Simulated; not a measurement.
# Bi_Si (−1) in a 54-atom cell of SiC (F-43m)

One charge state (−1) of a substitutional impurity in SiC (F-43m), run in a cell of 54 host atoms with 1 Si taken out and 1 Bi put in.

Program: an electronic-structure code. Level of theory: plane-wave PAW DFT, r2SCAN; relaxation and single points of a defect supercell at fixed charge in a uniform background. Results are calculated unless marked as measured.

## 1. The structure

The cell holds 54 atoms: 26 Si, 27 C and 1 Bi. Its edges and angles: a = 9.242 Å, b = 9.242 Å, c = 9.242 Å, α = 60.0°, β = 60.0°, γ = 60.0°. It derives from SiC (space group F-43m). Nearest the centre at fractional (0.333, 0.667, 0.667): Bi35 at 0.00 Å, C30 at 1.89 Å, C34 at 1.89 Å, C36 at 1.89 Å, C18 at 1.89 Å, Si25 at 3.08 Å, Si23 at 3.08 Å, Si13 at 3.08 Å. The cell carries charge −1.

The host's dielectric constants go in as inputs: 7.06 for the electrons alone, 10.43 with the ions, computed on the host (DFPT, PBEsol, on the r2SCAN cell), and a cell off the functional's own equilibrium shifts the ionic part.

The cell's shortest repeat is 9.2 Å.

Spin is on, and the cell's moment is fixed at 2 μB.

## 2. Relaxation, r2SCAN

Random displacements of about 0.05 Å break the site symmetry at the start, so that the relaxation can reach a distorted minimum if there is one. Forces are taken on a 2×2×2 shifted mesh. The cell holds 1 electron more than the neutral one, with a uniform background that keeps it neutral on the whole. The moment is locked at 2 μB to get this spin state; other moments, where tried, are runs of their own.

The input, qm1_M2.relax/input.yaml:

```yaml
crystal:
  lattice:
    - [0.0, 6.53488873, 6.53488873]
    - [6.53488873, 0.0, 6.53488873]
    - [6.53488873, 6.53488873, 0.0]
  atoms:
    - { symbol: Si, position: [0.0, 0.0, 0.0] }
    - { symbol: C, position: [0.08333333, 0.08333333, 0.08333333] }
    - { symbol: Si, position: [0.0, 0.0, 0.33333333] }
    - { symbol: C, position: [0.08333333, 0.08333333, 0.41666667] }
    - { symbol: Si, position: [0.0, 0.0, 0.66666667] }
    - { symbol: C, position: [0.08333333, 0.08333333, 0.75] }
    - { symbol: Si, position: [0.0, 0.33333333, 0.0] }
    - { symbol: C, position: [0.08333333, 0.41666667, 0.08333333] }
    - { symbol: Si, position: [0.0, 0.33333333, 0.33333333] }
    - { symbol: C, position: [0.08333333, 0.41666667, 0.41666667] }
    - { symbol: Si, position: [0.0, 0.33333333, 0.66666667] }
    - { symbol: C, position: [0.08333333, 0.41666667, 0.75] }
    - { symbol: Si, position: [0.0, 0.66666667, 0.0] }
    - { symbol: C, position: [0.08333333, 0.75, 0.08333333] }
    - { symbol: Si, position: [0.0, 0.66666667, 0.33333333] }
    - { symbol: C, position: [0.08333333, 0.75, 0.41666667] }
    - { symbol: Si, position: [0.0, 0.66666667, 0.66666667] }
    - { symbol: C, position: [0.08333333, 0.75, 0.75] }
    - { symbol: Si, position: [0.33333333, 0.0, 0.0] }
    - { symbol: C, position: [0.41666667, 0.08333333, 0.08333333] }
    - { symbol: Si, position: [0.33333333, 0.0, 0.33333333] }
    - { symbol: C, position: [0.41666667, 0.08333333, 0.41666667] }
    - { symbol: Si, position: [0.33333333, 0.0, 0.66666667] }
    - { symbol: C, position: [0.41666667, 0.08333333, 0.75] }
    - { symbol: Si, position: [0.33333333, 0.33333333, 0.0] }
    - { symbol: C, position: [0.41666667, 0.41666667, 0.08333333] }
    - { symbol: Si, position: [0.33333333, 0.33333333, 0.33333333] }
    - { symbol: C, position: [0.41666667, 0.41666667, 0.41666667] }
    - { symbol: Si, position: [0.33333333, 0.33333333, 0.66666667] }
    - { symbol: C, position: [0.41666667, 0.41666667, 0.75] }
    - { symbol: Si, position: [0.33333333, 0.66666667, 0.0] }
    - { symbol: C, position: [0.41666667, 0.75, 0.08333333] }
    - { symbol: Si, position: [0.33333333, 0.66666667, 0.33333333] }
    - { symbol: C, position: [0.41666667, 0.75, 0.41666667] }
    - { symbol: Bi, position: [0.33333333, 0.66666667, 0.66666667] }
    - { symbol: C, position: [0.41666667, 0.75, 0.75] }
    - { symbol: Si, position: [0.66666667, 0.0, 0.0] }
    - { symbol: C, position: [0.75, 0.08333333, 0.08333333] }
    - { symbol: Si, position: [0.66666667, 0.0, 0.33333333] }
    - { symbol: C, position: [0.75, 0.08333333, 0.41666667] }
    - { symbol: Si, position: [0.66666667, 0.0, 0.66666667] }
    - { symbol: C, position: [0.75, 0.08333333, 0.75] }
    - { symbol: Si, position: [0.66666667, 0.33333333, 0.0] }
    - { symbol: C, position: [0.75, 0.41666667, 0.08333333] }
    - { symbol: Si, position: [0.66666667, 0.33333333, 0.33333333] }
    - { symbol: C, position: [0.75, 0.41666667, 0.41666667] }
    - { symbol: Si, position: [0.66666667, 0.33333333, 0.66666667] }
    - { symbol: C, position: [0.75, 0.41666667, 0.75] }
    - { symbol: Si, position: [0.66666667, 0.66666667, 0.0] }
    - { symbol: C, position: [0.75, 0.75, 0.08333333] }
    - { symbol: Si, position: [0.66666667, 0.66666667, 0.33333333] }
    - { symbol: C, position: [0.75, 0.75, 0.41666667] }
    - { symbol: Si, position: [0.66666667, 0.66666667, 0.66666667] }
    - { symbol: C, position: [0.75, 0.75, 0.75] }
  host:
    repeats: [3, 3, 3]
    atoms:
      - { symbol: Si, position: [0.0, 0.0, 0.0] }
      - { symbol: C, position: [0.25, 0.25, 0.25] }
total_charge: -1
basis:
  ecutwfc: 500
  xc_grid: 2
hamiltonian:
  xc: r2scan
  pseudopotentials: { kind: paw, paw: { folder: soft_1 } }
kpoints:
  mp_grid: { grid: [2, 2, 2], shift: [0.5, 0.5, 0.5] }
magnetization:
  spin_polarized: true
  initial_magnetization: 2
  spin_locking: { lock_magnetization: hard }
scf:
  occupations: { method: fixed }
  max_iter: 100
output:
  forces: true
  charged_corrections:
    epsilon: 7.06
    static_epsilon: 10.43
    defect_position: [0.333333, 0.666667, 0.666667]
relax:
  f_tol: 0.02
  max_steps: 80
  random_displacement: { amplitude: 0.05, seed: 7300 }
checkpoint:
  write: "../qm1_M2.relax.run"
  compress: false
  write_wavefunctions: true
  write_every: 100000
```

Command:

```bash
$ dft run input.yaml --threads 4 --pin off --max-ram 7536MiB --backend cpu --events-out ev --progress --plain --runs-dir out
```

Numbers of over 12 decimals in the logs are rounded to 6 here.

The program printed:

```text
[... repeated set-up lines and file paths are left out, and long positions are rounded to six places ...]
Warning: This run holds its total moment fixed (magnetization.spin_locking.lock_magnetization: hard) and mixes its density by anderson or broyden (scf.mixing.algorithm, typed or taken by auto). [...]
Engine: dft, aarch64-unknown-linux-gnu
Pseudopotentials: kind: paw
Pseudopotential: Si, paw, valence charge 4, recommended cutoff 500 eV (meta_gga), soft_1/Si.paw
Pseudopotential: C, paw, valence charge 4, recommended cutoff 500 eV (meta_gga), soft_1/C.paw
Pseudopotential: Bi, paw, valence charge 15, recommended cutoff 500 eV (meta_gga), soft_1/Bi.paw
Functional definition: r2SCAN
  parameter k0 = 0.174
  parameter k1 = 0.065
  parameter a1 = 4.9479
  exchange = r2scan_x(k0 = k0, k1 = k1, a1 = a1)
  correlation = r2scan_c
Crystal: 54 atoms, lattice volume = 558.142 Å³
Basis set: ecut = 500 eV, 14163 PW (Γ), exchange–correlation on 144×144×144 points (8 copies of the dense FFT grid, shifted against one another)
Bands: 169, of which v1, the nominal top of the filled ones, is band 114 counted from 1 (113 counted from 0)
Symmetry: 1 space group operations
k-points: 4 of 8 (time reversal used)
Non-local potential: Si, projectors of the file, l = 0: 2, l = 1: 2, l = 2: 1
Non-local potential: C, projectors of the file, l = 0: 2, l = 1: 2, l = 2: 1
Non-local potential: Bi, projectors of the file, l = 0: 2, l = 1: 2, l = 2: 2, l = 3: 1
PAW form: soft (Blöchl's): semilocal exchange-correlation on the pseudo side does not see the compensation charge
PAW frozen core: Si, regenerated for the run's functional (the file was generated under x = pbe(κ = 0.804, μ = 0.219515), c = pbe(β = 0.066725))
PAW frozen core: C, regenerated for the run's functional (the file was generated under x = pbe(κ = 0.804, μ = 0.219515), c = pbe(β = 0.066725))
PAW frozen core: Bi, regenerated for the run's functional (the file was generated under x = pbe(κ = 0.804, μ = 0.219515), c = pbe(β = 0.066725))
PAW one-centre angular grid: Si, 302 points (default); XC on 160 Gauss nodes
PAW one-centre angular grid: C, 302 points (default); XC on 219 of its mesh's 2255 points in the sphere
PAW one-centre angular grid: Bi, 590 points (default); XC on 160 Gauss nodes
Initial density: superposition of atomic densities (chi_scale 0.1, normalization cell)
Starting moments: Σ|m| = 2 μB on 54 of 54 sites
Initial wavefunctions: pseudopotential atomic-orbital guess
Functional: x = r2scan, c = r2scan; τ floored in thin density (d = 2e-4 eV/Å³)
SCF iter   1: F=—  HF=-35851.684412 eV  |F-HF|=—  |Δ(HF+E_count)|=         —  Δρ=7.28e-2 (↑7.06e-2 ↓7.28e-2)  dr2=1.43e2  dr2_τ=3.86e0  dr2_m=1.57e-2  M=2.000 μB ∫|m|=2.000 μB  β_m=1.20  ethr=3.10e-3  ⟨swp⟩=5.8  Hψ=4680  notcnv=0  defer=404
preconditioner: auto → Resta (q_TF=auto, 2.350 Å⁻¹)  ε∞=3.9  [insulator: Δε(μ)=0.017 eV  Ē_g=13.744 eV  n_scr=112 (ndim 8)  ℏωp=23.2 eV  f_vac=0.000  ε∞_Penn≈3.9]
spin=Collinear: Resta preconditioning applied to the charge; magnetization (m = ρ↑ − ρ↓) channel mixes plain (no charge-response kernel on spin).
SCF iter   2: F=—  HF=-35823.815895 eV  |F-HF|=—  |Δ(HF+E_count)|=    2.79e1  Δρ=4.20e-2 (↑4.18e-2 ↓4.20e-2)  dr2=4.74e1  dr2_τ=1.88e-1  dr2_m=2.81e-4  M=2.000 μB ∫|m|=2.014 μB  β_m=1.20  ethr=3.10e-3  ⟨swp⟩=3.0  Hψ=2369  notcnv=0  defer=411  κ⁻¹=1.0e0(r=1)
SCF iter   3: F=—  HF=-35814.504448 eV  |F-HF|=—  |Δ(HF+E_count)|=    9.31e0  Δρ=1.56e-2 (↑1.56e-2 ↓1.55e-2)  dr2=3.81e0  dr2_τ=1.71e-2  dr2_m=3.44e-4  M=2.000 μB ∫|m|=2.041 μB  β_m=1.20  ethr=3.10e-3  ⟨swp⟩=3.4  Hψ=2390  notcnv=0  defer=411  κ⁻¹=6.3e-2(r=2)
SCF iter   4: F=—  HF=-35814.831645 eV  |F-HF|=—  |Δ(HF+E_count)|=   3.27e-1  Δρ=1.04e-2 (↑1.03e-2 ↓1.04e-2)  dr2=1.34e0  dr2_τ=7.32e-3  dr2_m=1.15e-4  M=2.000 μB ∫|m|=2.036 μB  β_m=1.20  ethr=1.67e-3  ⟨swp⟩=2.9  Hψ=2076  notcnv=0  defer=418  κ⁻¹=3.3e-3(r=3)
SCF iter   5: F=—  HF=-35815.044897 eV  |F-HF|=—  |Δ(HF+E_count)|=   2.13e-1  Δρ=1.09e-3 (↑1.07e-3 ↓1.09e-3)  dr2=1.84e-2  dr2_τ=4.76e-4  dr2_m=3.61e-4  M=2.000 μB ∫|m|=2.025 μB  β_m=1.20  ethr=5.86e-4  ⟨swp⟩=2.9  Hψ=1841  notcnv=0  defer=418  κ⁻¹=9.0e-5(r=4)
SCF iter   6: F=—  HF=-35815.050749 eV  |F-HF|=—  |Δ(HF+E_count)|=   5.85e-3  Δρ=7.04e-4 (↑7.04e-4 ↓6.97e-4)  dr2=7.67e-3  dr2_τ=7.25e-5  dr2_m=7.76e-5  M=2.000 μB ∫|m|=2.025 μB  β_m=1.20  ethr=8.05e-6  ⟨swp⟩=3.0  Hψ=1868  notcnv=0  defer=424  κ⁻¹=5.4e-5(r=5)
SCF iter   7: F=—  HF=-35815.051689 eV  |F-HF|=—  |Δ(HF+E_count)|=   9.40e-4  Δρ=3.15e-4 (↑3.14e-4 ↓3.15e-4)  dr2=1.38e-3  dr2_τ=1.22e-5  dr2_m=9.44e-6  M=2.000 μB ∫|m|=2.025 μB  β_m=1.20  ethr=3.36e-6  ⟨swp⟩=2.2  Hψ=2124  notcnv=0  defer=424  κ⁻¹=1.2e-5(r=6)
SCF iter   8: F=—  HF=-35815.052188 eV  |F-HF|=—  |Δ(HF+E_count)|=   4.99e-4  Δρ=1.56e-4 (↑1.56e-4 ↓1.56e-4)  dr2=3.74e-4  dr2_τ=2.08e-6  dr2_m=3.03e-6  M=2.000 μB ∫|m|=2.024 μB  β_m=1.20  ethr=6.03e-7  ⟨swp⟩=2.6  Hψ=1724  notcnv=0  defer=424  κ⁻¹=2.5e-6(r=7)
SCF iter   9: F=—  HF=-35815.052360 eV  |F-HF|=—  |Δ(HF+E_count)|=   1.73e-4  Δρ=3.93e-5 (↑3.87e-5 ↓3.93e-5)  dr2=2.70e-5  dr2_τ=2.34e-7  dr2_m=6.52e-7  M=2.000 μB ∫|m|=2.024 μB  β_m=1.20  ethr=1.64e-7  ⟨swp⟩=2.0  Hψ=1800  notcnv=0  defer=424  κ⁻¹=3.4e-7(r=8)
SCF iter  10: F=—  HF=-35815.052367 eV  |F-HF|=—  |Δ(HF+E_count)|=   6.75e-6  Δρ=2.13e-5 (↑2.13e-5 ↓2.11e-5)  dr2=9.06e-6  dr2_τ=3.85e-8  dr2_m=3.46e-8  M=2.000 μB ∫|m|=2.024 μB  β_m=1.20  ethr=4.39e-9  ⟨swp⟩=4.5  Hψ=3918  notcnv=0  κ⁻¹=1.1e-7(r=8)
SCF iter  11: F=—  HF=-35815.052365 eV  |F-HF|=—  |Δ(HF+E_count)|=   2.25e-6  Δρ=8.63e-6 (↑8.48e-6 ↓8.63e-6)  dr2=1.35e-6  dr2_τ=8.78e-9  dr2_m=2.66e-8  M=2.000 μB ∫|m|=2.024 μB  β_m=1.20  ethr=3.97e-9  ⟨swp⟩=4.0  Hψ=3857  notcnv=0  κ⁻¹=4.0e-7(r=8)
SCF iter  12: F=-35815.052365 eV  HF=-35815.052365 eV  |F-HF|=8.85e-8  |Δ(HF+E_count)|=   5.59e-7  Δρ=4.03e-6 (↑3.94e-6 ↓4.03e-6)  dr2=3.02e-7  dr2_τ=1.62e-9  dr2_m=2.66e-9  M=2.000 μB ∫|m|=2.024 μB  ethr=5.91e-10  ⟨swp⟩=3.0  Hψ=3060  notcnv=0
SCF 1 converged in 12 iterations: F = -35815.052365 eV  dr2 = 3.02e-7
  greatest PAW one-centre occupation: 0.988 electrons in one spin orbital (limit 2), on the Bi atom at site 34 (counted from 0), in its partial waves of l = 2
relax step   1: F+E_penalty+E_count = -35815.05236548 eV  Δ(F+E_penalty+E_count) = +0.000e0 eV  max|allowed force component| = 5.833e0 eV/Å  Δτ_max = 0.0000 Å  (12 SCF iters, dr2 threshold 1.00e-5 eV, accepted)
[... the SCF cycles and remarks between the steps are left out from here to the last step ...]
[...]
relax step   8: F+E_penalty+E_count = -35820.48990852 eV  Δ(F+E_penalty+E_count) = -2.736e-6 eV  max|allowed force component| = 1.596e-3 eV/Å  Δτ_max = 0.0001 Å  (6 SCF iters, accepted)
SCF iter   1: F=—  HF=-35820.489907 eV  |F-HF|=—  |Δ(HF+E_count)|=         —  Δρ=1.83e-5 (↑1.83e-5 ↓1.06e-5)  dr2=3.45e-6  dr2_τ=6.80e-7  dr2_m=4.19e-7  M=2.000 μB ∫|m|=2.039 μB  β_m=1.20  ethr=2.39e-8  ⟨swp⟩=4.5  Hψ=2640  notcnv=0  defer=420
SCF iter   2: F=—  HF=-35820.489912 eV  |F-HF|=—  |Δ(HF+E_count)|=   4.28e-6  Δρ=1.36e-5 (↑1.36e-5 ↓8.60e-6)  dr2=3.17e-6  dr2_τ=4.79e-9  dr2_m=8.37e-8  M=2.000 μB ∫|m|=2.039 μB  β_m=1.20  ethr=1.51e-9  ⟨swp⟩=2.0  Hψ=2308  notcnv=0  defer=420  κ⁻¹=1.0e0(r=1)
SCF iter   3: F=—  HF=-35820.489912 eV  |F-HF|=—  |Δ(HF+E_count)|=   5.00e-7  Δρ=1.02e-5 (↑1.02e-5 ↓7.88e-6)  dr2=2.41e-6  dr2_τ=2.38e-9  dr2_m=1.32e-8  M=2.000 μB ∫|m|=2.039 μB  β_m=1.20  ethr=1.39e-9  ⟨swp⟩=2.5  Hψ=1804  notcnv=0  defer=420  κ⁻¹=1.1e-1(r=2)
SCF iter   4: F=—  HF=-35820.489912 eV  |F-HF|=—  |Δ(HF+E_count)|=   5.84e-8  Δρ=4.55e-6 (↑2.92e-6 ↓4.55e-6)  dr2=4.34e-7  dr2_τ=1.29e-9  dr2_m=5.54e-9  M=2.000 μB ∫|m|=2.039 μB  β_m=1.20  ethr=1.06e-9  ⟨swp⟩=2.0  Hψ=1832  notcnv=0  defer=421  κ⁻¹=3.5e-2(r=3)
SCF iter   5: F=—  HF=-35820.489912 eV  |F-HF|=—  |Δ(HF+E_count)|=   1.14e-7  Δρ=1.18e-6 (↑1.18e-6 ↓1.10e-6)  dr2=2.56e-8  dr2_τ=1.23e-10  dr2_m=3.59e-10  M=2.000 μB ∫|m|=2.039 μB  β_m=1.20  ethr=4.39e-11  ⟨swp⟩=3.0  Hψ=4457  notcnv=0  κ⁻¹=3.1e-3(r=4)
SCF iter   6: F=-35820.489912 eV  HF=-35820.489912 eV  |F-HF|=2.01e-9  |Δ(HF+E_count)|=   1.00e-8  Δρ=6.32e-7 (↑6.32e-7 ↓5.91e-7)  dr2=6.21e-9  dr2_τ=3.37e-11  dr2_m=1.10e-10  M=2.000 μB ∫|m|=2.039 μB  ethr=1.12e-11  ⟨swp⟩=3.0  Hψ=2952  notcnv=0
SCF 9 converged in 6 iterations: F = -35820.489912 eV  dr2 = 6.21e-9
relax step   9: F+E_penalty+E_count = -35820.48991242 eV  Δ(F+E_penalty+E_count) = -3.902e-6 eV  max|allowed force component| = 2.223e-3 eV/Å  Δτ_max = 0.0003 Å  (6 SCF iters, accepted)
NSCF: frozen V_eff on 4 k-points
the band table was solved once a step of the walk had ended and its energy, with any forces and stress, was formed, with the checks that follow a solve (7862 applications of the Hamiltonian). They found nothing against the state; [...]
iter 1 solved again at ethr=2.75e-12 eV; its pass at ethr=3.10e-3 eV (dr2=6.28e-9 eV) is discarded
SCF iter   1: F=—  HF=-35820.489912 eV  |F-HF|=—  |Δ(HF+E_count)|=         —  Δρ=6.33e-7 (↑6.33e-7 ↓5.92e-7)  dr2=6.22e-9  dr2_τ=3.37e-11  dr2_m=1.11e-10  M=2.000 μB ∫|m|=2.039 μB  β_m=1.20  ethr=2.75e-12  ⟨swp⟩=2.0  Hψ=4637  notcnv=0
SCF iter   2: F=-35820.489912 eV  HF=-35820.489912 eV  |F-HF|=1.74e-9  |Δ(HF+E_count)|=   1.73e-9  Δρ=4.89e-7 (↑4.89e-7 ↓4.44e-7)  dr2=3.71e-9  dr2_τ=1.33e-11  dr2_m=2.42e-11  M=2.000 μB ∫|m|=2.039 μB  ethr=2.73e-12  ⟨swp⟩=2.0  Hψ=2296  notcnv=0
SCF 10 converged in 2 iterations: F = -35820.489912 eV  dr2 = 3.71e-9
NSCF: frozen V_eff on 4 k-points
the band table was solved once a step of the walk had ended and its energy, with any forces and stress, was formed, with the checks that follow a solve (4969 applications of the Hamiltonian). They found nothing against the state; [...]
SCF converged after 2 iterations
Stability not checked: this state was not tested for a lower state beside it, because the mixer in use, unlike msr1, does not test its closes by its own steps (another_mixer; see scf.mixing.algorithm and scf.lower_state_search)
Magnetization: 2.0000 μB (115.0000 up, 113.0000 down)
Absolute magnetization: 2.0432 μB (∫|ρ↑−ρ↓|, with the PAW one-centre terms)
Spin contamination: 0.0029 ħ² per cell (⟨S²⟩ above its minimum at these occupations)
Per-site moments (μB) at R_I (Å): [(0.00743485, 0.777673), (0.00523757, 0.776887), (0.00742099, 0.776887), [... 51 left out ...]
Free energy (F): -35820.489912 eV
Harris-Foulkes:  -35820.489912 eV  (|F-HF|=1.74e-9)
Internal energy: -35820.489912 eV  (E = F + TS)
E sigma→0 (E₀):  -35820.489912 eV
Fermi energy:    12.533238 (↑ 12.978634, ↓ 9.744541) eV
--- Per-component energies (eV) ---
  E_band       = 660.982341
  E_kinetic    = 3865.279434
  E_local      = -4054.922996  (includes V_loc(G=0)·N_el)
  E_nonlocal   = 1585.729382
  E_hartree    = 1483.060618
  E_xc         = -2842.424387
  E_vxc        = -3293.773952  (∫ρ·V_xc dr)
  E_paw        = -26914.632976  (= ΣΔE_a)
  E_vpaw       = -563.786552  (= ΣTr[D̂ρ^β])
  E_aug_tail   = 0.000504  (compensation charges beyond the density's cutoff)
  E_vtau       = 156.335585  (kinetic-family band-sum trace: ∫τ·v_τ [+ j·A + Jᵃ·Aᵃ] dr)
  E_ewald      = -8940.798700
  E_core_change = -1.780794  (= ΣΔE_core)
  E_smearing   = -0.000000  (= −TS)
  E_closure    = 0.000000  (closes the sum)
  E_deformation_potential = -18.549750  (in the stress; not in F)
  Σ components = -35820.489912   (vs F -35820.489912, Δ=0.00e0)
--- Forces (eV/Å), atoms counted from 1 ---
  atom   1  Si     0.00040681    -0.00002030     0.00036762
  atom   2  C     -0.00060536    -0.00008465     0.00002863
  [... 2 atoms left out ...]
  atom   5  Si     0.00039698    -0.00026866     0.00109332
  [... 7 atoms left out ...]
  atom  13  Si     0.00002623     0.00153297    -0.00000888
  [... 4 atoms left out ...]
  atom  18  C     -0.00042165     0.00026021     0.00108333
  [... 4 atoms left out ...]
  atom  23  Si     0.00053816    -0.00052479     0.00077745
  [... 6 atoms left out ...]
  atom  30  C      0.00015401    -0.00038194     0.00057496
  atom  31  Si     0.00085356     0.00097536    -0.00223629
  [... 2 atoms left out ...]
  atom  34  C      0.00080442     0.00043744    -0.00000523
  atom  35  Bi     0.00098926     0.00062624    -0.00049176
  atom  36  C     -0.00149560    -0.00153789    -0.00034234
  [... 16 atoms left out ...]
  atom  53  Si    -0.00043559     0.00072374     0.00050522
  [... 1 atom left out ...]
  max |Σ_I F_I| component: 3.87e-3 eV/Å
--- Charged-cell corrections in eV (Makov–Payne, q = -1.000 e, ε = 10.430) ---
  F (periodic)     = -35820.489912  (uncorrected; the corrections below are reported, never added to it)
  E_corr1          = +0.242156  (monopole, q²α_M/2εL)
  F Makov-Payne    = -35820.247756  (F + E_corr1; no measured alignment; for a localised charge, not one spread in a band: unchecked)
  no potential alignment in this run, which stands beside a crystal: run the host's input off dft write-host-input, and read the two finished runs by dft place-levels (neither reads a slab, a wire or a sheet, whose cell leaves a vacuum)
--- Band table (eV; the first three rows and the last of 8) ---
  k-point 0 ↑: bands = ["-13.5261", "-13.5257", "-13.5080", "-13.3349", [... 161 left out ...] "18.6803", "18.7710", "18.7724", "18.9591"]
  k-point 1 ↑: bands = ["-13.5261", "-13.5257", "-13.5080", "-13.3349", [... 161 left out ...] "18.4244", "18.6178", "18.6804", "18.7323"]
  [... further k-points left out ...]
--- Relaxed structure (9 steps of the walk, 9 accepted, 0 SCFs on fresh bases) ---
  F+E_penalty+E_count = -35820.48991242 eV   max|allowed force component| = 2.223e-3 eV/Å
  atoms:
    - { symbol: Si, position: [-0.000657, 0.001150, -0.000154] }
    - { symbol: C, position: [0.083459, 0.084119, 0.082704] }
    [... 2 atoms left out ...]
    - { symbol: Si, position: [-0.005596, 0.006413, 0.666389] }
    [... 7 atoms left out ...]
    - { symbol: Si, position: [-0.005950, 0.667348, 0.005210] }
    [... 4 atoms left out ...]
    - { symbol: C, position: [0.050452, 0.761297, 0.760124] }
    [... 4 atoms left out ...]
    - { symbol: Si, position: [0.332579, 0.007391, 0.666425] }
    [... 6 atoms left out ...]
    - { symbol: C, position: [0.426469, 0.385191, 0.760228] }
    - { symbol: Si, position: [0.332846, 0.667354, 0.006228] }
    [... 2 atoms left out ...]
    - { symbol: C, position: [0.426629, 0.761246, 0.384016] }
    - { symbol: Bi, position: [0.333739, 0.668466, 0.667240] }
    - { symbol: C, position: [0.428699, 0.763417, 0.762298] }
    [... 16 atoms left out ...]
    - { symbol: Si, position: [0.672681, 0.667519, 0.666191] }
    [... 1 atom left out ...]
```

The job ended after 14 min (4 threads of Arm Neoverse N1, shared host; peak memory 3.4 GiB; 57 min of CPU time).

The steps of the relaxation:

| step | energy less that of the first step (eV) | largest force component (eV/Å) |
| --- | --- | --- |
| 1 | 0.0000 | 5.8334 |
| 2 | -4.5866 | 1.5439 |
| 3 | -5.4277 | 0.2079 |
| 4 | -5.4323 | 0.1844 |
| 5 | -5.4374 | 0.0253 |
| 6 | -5.4375 | 0.0083 |
| 7 | -5.4375 | 0.0022 |
| 8 | -5.4375 | 0.0016 |
| 9 | -5.4375 | 0.0022 |

The atoms that moved most (Å, from the sites as typed, ahead of the random displacement, the mean shift of all atoms taken out):

| atom | dx | dy | dz | length |
| --- | --- | --- | --- | --- |
| C36 | 0.163 | 0.164 | 0.163 | 0.283 |
| C34 | -0.144 | -0.144 | 0.136 | 0.245 |
| C18 | 0.135 | -0.144 | -0.144 | 0.245 |
| C30 | -0.143 | 0.135 | -0.144 | 0.244 |
| Si53 | -0.002 | 0.041 | 0.042 | 0.059 |
| Si23 | 0.042 | -0.002 | 0.041 | 0.059 |
| Si31 | 0.041 | 0.042 | -0.002 | 0.058 |
| Si17 | -0.008 | -0.034 | -0.038 | 0.051 |

The largest force component ends at 0.0022 eV/Å, within the tolerance of 0.02 eV/Å. The energy fell by 5.44 eV, counted from the randomly displaced start.

Neighbours of Bi35 at the end:

| atom | distance (Å) |
| --- | --- |
| C34 | 2.137 |
| C30 | 2.138 |
| C18 | 2.138 |
| C36 | 2.150 |
| Si23 | 3.123 |
| Si53 | 3.123 |
| Si31 | 3.124 |
| Si51 | 3.129 |
| Si5 | 3.130 |
| Si21 | 3.130 |
| Si25 | 3.131 |
| Si47 | 3.131 |
| Si13 | 3.131 |
| Si33 | 3.146 |
| Si29 | 3.147 |
| Si17 | 3.147 |

(Continued in part 2 of 2.)

[Logs are printed without paths, hosts, clocks, repeated set-up lines and the standing remarks that a program may print on its own settings, such as how far it seeks lower states.]

[Hosts, paths, dates, database ids (printed as entryN), source tags and the programs' standing remarks are cut or masked in the printed files.]

[A defect's name tells the site on which it was built; relaxed atoms can leave that site.]

[For some hosts the program warned that the k-mesh of the response run may be too coarse for force constants and the static dielectric constant; such warnings are not shown here.]
